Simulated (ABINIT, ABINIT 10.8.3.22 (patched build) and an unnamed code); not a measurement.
**Excitons of KMgH3 (Pm-3m): kernels and approximations**

Aim: the absorption spectrum of KMgH3 (Pm-3m) with electron-hole interaction, and what each part of the kernel does.

Main program and level: ABINIT 10.8.3.22 (patched build) and the unnamed code; LDA and many-body steps on it, plane waves.

Most raw output is cut from this account.

## Step 1: Set-up

It takes space group Pm-3m (No. 221, cubic). Conventional cell: a = 4.025 Å, b = 4.025 Å, c = 4.025 Å, α = 90.00°, β = 90.00°, γ = 90.00°. Nearest to K lie 12 H at 2.85 Å. Nearest to Mg lie 6 H at 2.01 Å. Nearest to H lie 2 Mg at 2.01 Å and 8 H at 2.85 Å and 4 K at 2.85 Å. Farther neighbours are not listed.

As a file:

```cif
data_structure
_symmetry_space_group_name_H-M 'Pm-3m'
_symmetry_Int_Tables_number 221
_cell_length_a 4.0250
_cell_length_b 4.0250
_cell_length_c 4.0250
_cell_angle_alpha 90.000
_cell_angle_beta 90.000
_cell_angle_gamma 90.000
_cell_volume 65.21
loop_
_atom_site_label
_atom_site_type_symbol
_atom_site_symmetry_multiplicity
_atom_site_Wyckoff_symbol
_atom_site_fract_x
_atom_site_fract_y
_atom_site_fract_z
_atom_site_occupancy
K1 K 1 a 0.00000 0.00000 0.00000 1
Mg1 Mg 1 b 0.50000 0.50000 0.50000 1
H1 H 3 c 0.00000 0.50000 0.50000 1
```

The cell and positions come from the Crystallography Open Database and are kept as given unless a step says otherwise.

## Step 2: Empty states on the mesh, 2×2×2 mesh, 46 bands

This step: ABINIT 10.8.3.22 (patched build); DFT, LDA, plane waves, norm-conserving pseudopotentials.

The sums over transitions need many empty states on a uniform mesh; this step solves for them.

The input, run.abi:

```
acell 3*1.0 Angstrom
rprim 
  4.025000000000 0.000000000000 0.000000000000
  0.000000000000 4.025000000000 0.000000000000
  0.000000000000 0.000000000000 4.025000000000
ntypat 3
znucl 19 12 1
natom 5
typat 1 2 3 3 3
xred 
  0.000000000000 0.000000000000 0.000000000000
  0.500000000000 0.500000000000 0.500000000000
  0.000000000000 0.500000000000 0.500000000000
  0.500000000000 0.000000000000 0.500000000000
  0.500000000000 0.500000000000 0.000000000000
pp_dirpath "pseudos"
pseudos "K.upf, Mg.upf, H.upf"
ecut 38
ngkpt 2 2 2
nshiftk 1
shiftk 0 0 0
kptopt 1
chksymbreak 0
iscf -2
irdden 1
istwfk *1
nband 46
nbdbuf 4
tolwfr 1e-09
nstep 60
prtvol 0
indata_prefix "in"
outdata_prefix "out"
tmpdata_prefix "tmp"
```

The run is started by

```console
$ abinit run.abi > log
```

Numbers from this step:

```yaml
gap: 2.048 eV
k_of_the_valence_top: 0.5, 0, 0
k_of_the_conduction_bottom: 0.5, 0.5, 0.5
least_direct_gap: 4.216 eV
k_points_computed: 4
lowest_point_of_the_top_converged_band_above_the_valence_top: 26.44 eV
```

On this mesh the gap is 2.048 eV.

The density comes from a self-consistent run that is not shown.

## Step 3: Screening, 2×2×2 mesh, 42 bands, screening to 98 eV

The RPA dielectric matrix is built and inverted for each q.

This step: RPA screening on LDA, plane waves, norm-conserving pseudopotentials.

Edit run.abi of step 2 so:

```diff
@@ -23,10 +23,11 @@
 chksymbreak 0
-iscf -2
-irdden 1
 istwfk *1
-nband 46
-nbdbuf 4
-tolwfr 1e-09
-nstep 60
-prtvol 0
+occopt 1
+irdwfk 1
+optdriver 3
+nband 42
+ecuteps 3.6
+inclvkb 2
+awtr 1
+symchi 1
 indata_prefix "in"
```

The run is started by

```console
$ abinit run.abi > log
```

This step gave:

- ε∞ with local fields, on this mesh, along the program's q direction: 4.370
- the same without local fields: 4.912
- plasma frequency: 21.57 eV
- plane waves in the screening matrix: 147

Local fields lower ε∞ by 11 %. On a Γ-centred mesh this coarse the value itself is usually too large, while a short band sum pulls it down.

## Step 4: Self-energy, 2×2×2 mesh, 42 bands, screening to 98 eV

The self-energy is evaluated for the states that the input lists, and the levels follow from it, in one-shot runs by the linearised quasiparticle equation.

This step: G0W0 on LDA, plane waves, norm-conserving pseudopotentials.

Edit run.abi of step 3 so:

```diff
@@ -26,8 +26,19 @@
 irdwfk 1
-optdriver 3
+optdriver 4
 nband 42
+gwcalctyp 0
+ecutsigx 38
+symsigma 1
+nkptgw 3
+kptgw 
+  0.5000000000 0.0000000000 0.0000000000
+  0.5000000000 0.5000000000 0.5000000000
+  0.0000000000 0.0000000000 0.0000000000
+bdgw 
+  10 13
+  9 15
+  10 14
 ecuteps 3.6
-inclvkb 2
-awtr 1
-symchi 1
+irdscr 1
+ppmodel 1
 indata_prefix "in"
```

The run is started by

```console
$ abinit run.abi > log
```

This step gave:

| Property | Result |
| --- | --- |
| G0W0 gap on the points computed | 4.117 eV |
| starting gap on the mesh | 2.048 eV |
| k of the valence top | 0.5, 0, 0 |
| k of the conduction bottom | 0.5, 0.5, 0.5 |
| least direct G0W0 gap on the computed points | 6.384 eV |

The gap on the mesh goes from 2.05 eV to 4.12 eV, a correction of +2.07 eV.

The gap opens by 2.069 eV; the next steps shift the empty bands rigidly by 2.069 eV. The least direct G0W0 gap is 6.384 eV, so this shift leaves the direct transitions −0.10 eV off.

## Step 5: Excitons

Optical absorption needs the electron-hole interaction, solved here in a basis of vertical transitions on the mesh.

This step: Bethe-Salpeter equation on LDA with a scissors shift, plane waves, norm-conserving pseudopotentials.

Edit run.abi of step 4 so:

```diff
@@ -26,19 +26,17 @@
 irdwfk 1
-optdriver 4
-nband 42
-gwcalctyp 0
-ecutsigx 38
-symsigma 1
-nkptgw 3
-kptgw 
-  0.5000000000 0.0000000000 0.0000000000
-  0.5000000000 0.5000000000 0.5000000000
-  0.0000000000 0.0000000000 0.0000000000
-bdgw 
-  10 13
-  9 15
-  10 14
+optdriver 99
+bs_calctype 1
+mbpt_sciss 2.069 eV
+bs_loband 9
+nband 15
+bs_exchange_term 1
+bs_coulomb_term 11
+bs_coupling 0
+bs_algorithm 1
+bs_freq_mesh 0 12 0.1 eV
+zcut 0.15 eV
 ecuteps 3.6
+ecutwfn 19
+inclvkb 2
 irdscr 1
-ppmodel 1
 indata_prefix "in"
```

The run is started by

```console
$ abinit run.abi > log
```

This step gave:

```
direct gap of the transition levels                            : 6.284 eV
transitions in the window                                      : 96
first strong exciton (over a fiftieth of the strongest listed) : 5.345 eV
lowest state                                                   : 5.345 eV
binding of the lowest state below the direct gap               : 0.9387 eV
Coulomb term of one mesh cell                                  : 1.163 eV
```

The binding is 0.81 times the screened Coulomb term of one mesh cell (1.16 eV), so it is not shown settled.

The lowest state lies at 5.345 eV, 0.939 eV under the direct gap.

Lines within 3 meV are set at the lowest of them, and the highest group, which the list may cut short, is left out. Exciton lines, with heights relative to the strongest:

```csv
position (eV),lines merged,"oscillator strength, relative"
5.345,3,72
6.007,3,100
6.150,3,0.0
6.364,3,0.0
6.452,3,19
```

The ε₂ has structure finer than the step of the table below, so its rows give means over 0.5 eV, whole bins alone (the curve runs from 0 to 11.9 eV). Peaks (eV: height): BSE 5.30: 19.5, 6.00: 29.2; no electron-hole interaction 6.30: 9.70, 7.10: 23.1, 8.00: 9.64, 9.60: 4.47; Kohn-Sham, no shift 4.20: 9.62, 5.10: 23.7, 6.00: 10.1, 8.60: 4.53.

Mean over the three Cartesian directions of q; broadening 0.15 eV; transition window only. Limits: finite bands, cutoff and mesh; coarse k mesh; exciton not shown settled in the k mesh. Table of ε₂ by photon energy; means over each step:

| photon energy (eV) | BSE | no electron-hole interaction | Kohn-Sham, no shift |
| --- | --- | --- | --- |
| 0.5 | 0.0135 | 0.00699 | 0.0197 |
| 1.0 | 0.0283 | 0.0144 | 0.0421 |
| 1.5 | 0.0460 | 0.0227 | 0.0706 |
| 2.0 | 0.0691 | 0.0326 | 0.112 |
| 2.5 | 0.102 | 0.0450 | 0.180 |
| 3.0 | 0.153 | 0.0615 | 0.318 |
| 3.5 | 0.242 | 0.0848 | 0.742 |
| 4.0 | 0.430 | 0.121 | 4.49 |
| 4.5 | 0.991 | 0.181 | 5.22 |
| 5.0 | 5.55 | 0.303 | 16.4 |
| 5.5 | 13.4 | 0.648 | 10.6 |
| 6.0 | 18.7 | 3.49 | 6.97 |
| 6.5 | 7.04 | 5.68 | 1.53 |
| 7.0 | 2.94 | 14.4 | 0.932 |
| 7.5 | 1.13 | 12.5 | 2.94 |
| 8.0 | 0.521 | 7.33 | 2.37 |
| 8.5 | 1.41 | 1.92 | 2.93 |
| 9.0 | 1.67 | 0.887 | 1.24 |
| 9.5 | 1.16 | 2.77 | 0.292 |
| 10.0 | 1.48 | 2.46 | 0.147 |
| 10.5 | 0.681 | 2.78 | 0.121 |
| 11.0 | 0.160 | 1.58 | 0.356 |
| 11.5 | 0.101 | 0.346 | 0.319 |

## Step 6: Triplet (no exchange term)

Edit run.abi of step 5 so:

```diff
@@ -30,4 +30,4 @@
 bs_loband 9
-nband 15
-bs_exchange_term 1
+nband 13
+bs_exchange_term 0
 bs_coulomb_term 11
@@ -35,3 +35,3 @@
 bs_algorithm 1
-bs_freq_mesh 0 12 0.1 eV
+bs_freq_mesh 0 10 0.1 eV
 zcut 0.15 eV
```

The run is started by

```console
$ abinit run.abi > log
```

The lowest triplet lies at 5.065 eV; without spin-orbit coupling triplets are dark, so no spectrum is read.

## Step 7: Beyond Tamm-Dancoff

Edit run.abi of step 6 so:

```diff
@@ -31,5 +31,5 @@
 nband 13
-bs_exchange_term 0
+bs_exchange_term 1
 bs_coulomb_term 11
-bs_coupling 0
+bs_coupling 1
 bs_algorithm 1
```

The run is started by

```console
$ abinit run.abi > log
```

Numbers from this step:

| Property | Result |
| --- | --- |
| direct gap of the transition levels | 6.284 eV |
| transitions in the window | 48 |
| lowest state | 5.35 eV |
| binding of the lowest state below the direct gap | 0.9341 eV |
| Coulomb term of one mesh cell | 1.163 eV |

The binding is 0.80 times the screened Coulomb term of one mesh cell (1.16 eV), so it is not shown settled.

The lowest state lies at 5.350 eV, 0.934 eV under the direct gap.

## Step 8: RPA with local fields (no direct term)

Edit run.abi of step 7 so:

```diff
@@ -30,8 +30,8 @@
 bs_loband 9
-nband 13
+nband 15
 bs_exchange_term 1
-bs_coulomb_term 11
-bs_coupling 1
-bs_algorithm 1
-bs_freq_mesh 0 10 0.1 eV
+bs_coulomb_term 0
+bs_coupling 0
+bs_algorithm 2
+bs_freq_mesh 0 12 0.1 eV
 zcut 0.15 eV
@@ -41,2 +41,4 @@
 irdscr 1
+bs_haydock_niter 300
+bs_haydock_tol -0.02 0
 indata_prefix "in"
```

The run is started by

```console
$ abinit run.abi > log
```

This step gave:

```yaml
direct_gap_of_the_transition_levels: 6.284 eV
transitions_in_the_window: 96
```

The ε₂ has structure finer than the step of the table below, so its rows give means over 0.25 eV, whole bins alone (the curve runs from 0 to 11.9 eV). Peaks (eV: height): BSE 6.400: 8.13, 7.300: 16.6, 8.100: 13.1, 9.800: 4.36, 10.300: 5.33; no electron-hole interaction 6.300: 9.70, 7.100: 23.1, 8.000: 9.64, 9.600: 4.47; Kohn-Sham, no shift 4.200: 9.62, 5.100: 23.7, 6.000: 10.1, 8.600: 4.53.

Mean over the three Cartesian directions of q; broadening 0.15 eV; transition window only. Limits: finite bands, cutoff and mesh; coarse k mesh. Table of ε₂ by photon energy; means over each step:

```csv
photon energy (eV),BSE,no electron-hole interaction,"Kohn-Sham, no shift"
0.25,0.00300,0.00349,0.00966
0.50,0.00603,0.00698,0.0197
0.75,0.00917,0.0106,0.0303
1.00,0.0124,0.0143,0.0419
1.25,0.0159,0.0184,0.0550
1.50,0.0195,0.0226,0.0702
1.75,0.0235,0.0273,0.0884
2.00,0.0279,0.0325,0.111
2.25,0.0327,0.0383,0.140
2.50,0.0382,0.0449,0.178
2.75,0.0444,0.0524,0.232
3.00,0.0517,0.0612,0.312
3.25,0.0601,0.0718,0.443
3.50,0.0702,0.0845,0.698
3.75,0.0824,0.100,1.34
4.00,0.0977,0.120,4.06
4.25,0.117,0.145,7.79
4.50,0.142,0.179,4.35
4.75,0.176,0.227,6.41
5.00,0.225,0.297,18.5
5.25,0.299,0.410,18.4
5.50,0.424,0.617,9.90
5.75,0.672,1.09,6.73
6.00,1.37,2.88,8.34
6.25,4.38,7.65,3.37
6.50,6.15,5.09,1.37
6.75,3.44,4.99,0.890
7.00,6.67,14.9,0.858
7.25,15.0,20.5,1.52
7.50,12.2,11.8,3.56
7.75,10.7,6.90,2.48
8.00,9.97,8.42,2.64
8.25,9.58,4.74,1.91
8.50,3.03,1.66,3.30
8.75,1.35,0.969,2.63
9.00,0.932,0.832,1.18
9.25,0.938,1.19,0.523
9.50,1.80,3.12,0.274
9.75,3.79,2.92,0.186
10.00,2.59,2.54,0.144
10.25,4.18,2.10,0.122
10.50,3.70,2.72,0.117
10.75,3.77,3.27,0.144
11.00,2.34,1.41,0.317
11.25,0.868,0.673,0.620
11.50,0.876,0.319,0.274
11.75,1.03,0.206,0.107
```

## Step 9: Dielectric constant by perturbation theory

This step: unnamed code; DFT, LDA, linear response to an electric field, plane waves, PAW.

The response to a uniform field gives ε∞, a yardstick for the screening that GW builds on its mesh.

The input, input.yaml:

```yaml
crystal:
  lattice:
    - [4.025, 0.0, 0.0]
    - [0.0, 4.025, 0.0]
    - [0.0, 0.0, 4.025]
  atoms:
    - { symbol: K, position: [0.0, 0.0, 0.0] }
    - { symbol: Mg, position: [0.5, 0.5, 0.5] }
    - { symbol: H, position: [0.0, 0.5, 0.5] }
    - { symbol: H, position: [0.5, 0.0, 0.5] }
    - { symbol: H, position: [0.5, 0.5, 0.0] }
kpoints:
  mp_grid: { grid: [6, 6, 6] }
hamiltonian:
  xc: lda
scf:
  occupations: { method: fixed }
dielectric: {}
```

The run is started by

```console
$ dft run input.yaml --threads 1 --pin off --max-ram 1382MiB --backend cpu --events-out ev --progress --plain --runs-dir out
```

The job ended after 19 s (1 thread; peak memory 0.41 GiB).

The field response gives a mean ε∞ of 3.79, which the model screening below takes as its input.

## Step 10: Model screening

This step: ABINIT 10.8.3.22 (patched build); Bethe-Salpeter equation on LDA with a scissors shift, plane waves, norm-conserving pseudopotentials.

Edit run.abi of step 8 so:

```diff
@@ -32,3 +32,3 @@
 bs_exchange_term 1
-bs_coulomb_term 0
+bs_coulomb_term 21
 bs_coupling 0
@@ -40,3 +40,4 @@
 inclvkb 2
-irdscr 1
+mdf_epsinf 3.79
+irdden 1
 bs_haydock_niter 300
```

The run is started by

```console
$ abinit run.abi > log
```

This step gave:

| Property | Result |
| --- | --- |
| direct gap of the transition levels | 6.284 eV |
| transitions in the window | 96 |
| Coulomb term of one mesh cell | 1.342 eV |

## Step 11: Empty states on the mesh, 4×4×4 mesh, 28 bands

This step: DFT, LDA, plane waves, norm-conserving pseudopotentials.

Edit run.abi of step 10 so:

```diff
@@ -18,28 +18,15 @@
 ecut 38
-ngkpt 2 2 2
+ngkpt 4 4 4
 nshiftk 1
-shiftk 0 0 0
-kptopt 1
+shiftk 0.11 0.21 0.31
+kptopt 3
 chksymbreak 0
+iscf -2
+irdden 1
 istwfk *1
-occopt 1
-irdwfk 1
-optdriver 99
-bs_calctype 1
-mbpt_sciss 2.069 eV
-bs_loband 9
-nband 15
-bs_exchange_term 1
-bs_coulomb_term 21
-bs_coupling 0
-bs_algorithm 2
-bs_freq_mesh 0 12 0.1 eV
-zcut 0.15 eV
-ecuteps 3.6
-ecutwfn 19
-inclvkb 2
-mdf_epsinf 3.79
-irdden 1
-bs_haydock_niter 300
-bs_haydock_tol -0.02 0
+nband 28
+nbdbuf 4
+tolwfr 1e-09
+nstep 60
+prtvol 0
 indata_prefix "in"
```

The run is started by

```console
$ abinit run.abi > log
```

Numbers from this step:

```yaml
gap: 2.392 eV
k_of_the_valence_top: 0.0275, 0.0525, -0.4225
k_of_the_conduction_bottom: -0.4725, -0.4475, -0.4225
least_direct_gap: 4.404 eV
k_points_computed: 64
lowest_point_of_the_top_converged_band_above_the_valence_top: 14.05 eV
```

On this mesh the gap is 2.392 eV.

## Step 12: Denser, shifted k mesh (4×4×4)

This step: Bethe-Salpeter equation on LDA with a scissors shift, plane waves, norm-conserving pseudopotentials.

Edit run.abi of step 11 so:

```diff
@@ -23,10 +23,23 @@
 chksymbreak 0
-iscf -2
+istwfk *1
+occopt 1
+irdwfk 1
+optdriver 99
+bs_calctype 1
+mbpt_sciss 2.069 eV
+bs_loband 9
+nband 15
+bs_exchange_term 1
+bs_coulomb_term 21
+bs_coupling 0
+bs_algorithm 2
+bs_freq_mesh 0 12 0.1 eV
+zcut 0.15 eV
+ecuteps 3
+ecutwfn 19
+inclvkb 2
+mdf_epsinf 3.79
 irdden 1
-istwfk *1
-nband 28
-nbdbuf 4
-tolwfr 1e-09
-nstep 60
-prtvol 0
+bs_haydock_niter 300
+bs_haydock_tol -0.02 0
 indata_prefix "in"
```

The run is started by

```console
$ abinit run.abi > log
```

This step gave:

- direct gap of the transition levels: 6.473 eV
- transitions in the window: 768
- Coulomb term of one mesh cell: 0.6709 eV

## Step 13: Empty states on the mesh, 4×4×4 mesh, 28 bands

This step: DFT, LDA, plane waves, norm-conserving pseudopotentials.

Edit run.abi of step 12 so:

```diff
@@ -23,23 +23,10 @@
 chksymbreak 0
+iscf -2
+irdden 1
 istwfk *1
-occopt 1
-irdwfk 1
-optdriver 99
-bs_calctype 1
-mbpt_sciss 2.069 eV
-bs_loband 9
-nband 15
-bs_exchange_term 1
-bs_coulomb_term 21
-bs_coupling 0
-bs_algorithm 2
-bs_freq_mesh 0 12 0.1 eV
-zcut 0.15 eV
-ecuteps 3
-ecutwfn 19
-inclvkb 2
-mdf_epsinf 3.79
-irdden 1
-bs_haydock_niter 300
-bs_haydock_tol -0.02 0
+nband 28
+nbdbuf 4
+tolwfr 1e-09
+nstep 60
+prtvol 0
 indata_prefix "in"
```

The run is started by

```console
$ abinit run.abi > log
```

This step gave:

```yaml
gap: 2.392 eV
k_of_the_valence_top: 0.0275, 0.0525, -0.4225
k_of_the_conduction_bottom: -0.4725, -0.4475, -0.4225
least_direct_gap: 4.404 eV
k_points_computed: 64
lowest_point_of_the_top_converged_band_above_the_valence_top: 14.05 eV
```

On this mesh the gap is 2.392 eV.

## Step 14: Denser, shifted k mesh (4×4×4)

This step: Bethe-Salpeter equation on LDA with a scissors shift, plane waves, norm-conserving pseudopotentials.

Edit run.abi of step 13 so:

```diff
@@ -23,10 +23,23 @@
 chksymbreak 0
-iscf -2
+istwfk *1
+occopt 1
+irdwfk 1
+optdriver 99
+bs_calctype 1
+mbpt_sciss 2.069 eV
+bs_loband 9
+nband 15
+bs_exchange_term 1
+bs_coulomb_term 21
+bs_coupling 0
+bs_algorithm 2
+bs_freq_mesh 0 12 0.1 eV
+zcut 0.15 eV
+ecuteps 3
+ecutwfn 19
+inclvkb 2
+mdf_epsinf 3.79
 irdden 1
-istwfk *1
-nband 28
-nbdbuf 4
-tolwfr 1e-09
-nstep 60
-prtvol 0
+bs_haydock_niter 300
+bs_haydock_tol -0.02 0
 indata_prefix "in"
```

The run is started by

```console
$ abinit run.abi > log
```

Numbers from this step:

| Quantity | Value |
| --- | --- |
| direct gap of the transition levels | 6.473 eV |
| transitions in the window | 768 |
| Coulomb term of one mesh cell | 0.6709 eV |

## Step 15: First band above the last

Edit run.abi of step 14 so:

```diff
@@ -18,6 +18,6 @@
 ecut 38
-ngkpt 4 4 4
+ngkpt 2 2 2
 nshiftk 1
-shiftk 0.11 0.21 0.31
-kptopt 3
+shiftk 0 0 0
+kptopt 1
 chksymbreak 0
@@ -29,17 +29,14 @@
 mbpt_sciss 2.069 eV
-bs_loband 9
-nband 15
+bs_loband 14
+nband 13
 bs_exchange_term 1
-bs_coulomb_term 21
+bs_coulomb_term 11
 bs_coupling 0
-bs_algorithm 2
-bs_freq_mesh 0 12 0.1 eV
+bs_algorithm 1
+bs_freq_mesh 0 9 0.05 eV
 zcut 0.15 eV
-ecuteps 3
+ecuteps 3.6
 ecutwfn 19
 inclvkb 2
-mdf_epsinf 3.79
-irdden 1
-bs_haydock_niter 300
-bs_haydock_tol -0.02 0
+irdscr 1
 indata_prefix "in"
```

The run is started by

```console
$ abinit run.abi > log
```

The run stopped with an error.

The program's words: Wrong number of transitions: my_hsize= 0

The fault put into this input: a window without a filled band.

## Step 16: The runs together

```csv
run,mesh,transitions,broadening (eV),direct gap (eV),lowest state (eV),binding (eV),mesh cell's term (eV),tallest peak (eV),height
excitons,2×2×2,96,0.15,6.284,5.345,0.939,1.163,6.00,29.2
triplet (no exchange term),2×2×2,48,0.15,6.284,5.065,1.219,1.163,-,-
beyond Tamm-Dancoff,2×2×2,48,0.15,6.284,5.350,0.934,1.163,6.00,23.0
RPA with local fields (no direct term),2×2×2,96,0.15,6.284,-,-,-,7.30,16.6
model screening,2×2×2,96,0.15,6.284,-,-,1.342,5.90,29.3
"denser, shifted k mesh (4×4×4)",4×4×4,768,0.15,6.473,-,-,0.671,6.20,20.1
"denser, shifted k mesh (4×4×4)",4×4×4,768,0.15,6.473,-,-,0.671,6.20,20.1
```

## Step 17: Results

| Quantity | Value |
| --- | --- |
| excitons | lowest state 5.345 eV (not settled in the k mesh) |
| triplet (no exchange term) | lowest state 5.065 eV (not settled in the k mesh) |
| beyond Tamm-Dancoff | lowest state 5.350 eV (not settled in the k mesh) |
| RPA with local fields (no direct term) | tallest peak 7.3 eV |
| model screening | tallest peak 5.9 eV |
| denser, shifted k mesh (4×4×4) | tallest peak 6.2 eV |
| denser, shifted k mesh (4×4×4) | tallest peak 6.2 eV |

**Reading.** On the 2×2×2 mesh the lowest exciton lies at 5.345 eV, 0.939 eV below the direct gap; one cell of the mesh carries a screened Coulomb term of 1.16 eV, so this binding is not shown settled. Triplet (no exchange term), against «excitons (2×2×2)»: the lowest state moves by −0.281 eV (keys changed: nband, bs_exchange_term and bs_freq_mesh). Triplets are dark. Beyond Tamm-Dancoff, against «excitons (2×2×2)»: the lowest state stays within 0.01 eV (keys changed: nband, bs_coupling and bs_freq_mesh). RPA with local fields (no direct term), against «excitons (2×2×2)»: the tallest peak goes from 6.00 eV to 7.30 eV (keys changed: bs_coulomb_term, bs_algorithm, bs_haydock_niter and bs_haydock_tol). Model screening, against «excitons (2×2×2)»: the tallest peak goes from 6.00 eV to 5.90 eV (keys changed: bs_coulomb_term, bs_algorithm, irdscr, mdf_epsinf, irdden, bs_haydock_niter and bs_haydock_tol). Denser, shifted k mesh (4×4×4), against «model screening (2×2×2)»: the tallest peak goes from 5.90 eV to 6.20 eV (keys changed: ngkpt, shiftk, kptopt and ecuteps). Denser, shifted k mesh (4×4×4), against «denser, shifted k mesh (4×4×4)»: the tallest peak stays. For «beyond Tamm-Dancoff» the program prints the energy to 0.01 eV alone, so further digits and smaller shifts mean nothing. A rigid shift treats all transitions alike. In the G0W0 table the openings from the upper filled bands to the empty bands at the same k run from +2.04 to +2.49 eV (median +2.11), where the shift is +2.07 eV, so peaks stand off by such differences. Lines within a few meV of each other can be one level split by numerical noise, or distinct levels. Screening is static and electronic alone, and only transitions inside the band window count. The 2×2×2 mesh is coarse for this cell, which bears on the long-range parts of exchange and screening.

[Paths, hosts, dates, memory and timing lines, banners, echoed tables and standing remarks are left out of the program output.]

[Logs are printed without paths, hosts, clocks, repeated set-up lines and the standing remarks that a program may print on its own settings, such as how far it seeks lower states.]

[Runs of the session that timed out or met a known fault of the program may be left out.]

[Hosts, paths, dates, database ids (printed as entryN), source tags and the programs' standing remarks are cut or masked in the printed files.]

[G0W0 gaps are taken among the corrected bands and points alone; a level outside them can change the order at an edge.]

[Where the unnamed code stands beside ABINIT at settings called matched, ABINIT's density can come from a denser mesh and the files from another edition; pairs whose starting gaps differed by over 0.03 eV were left out, so agreement reads better than it is.]
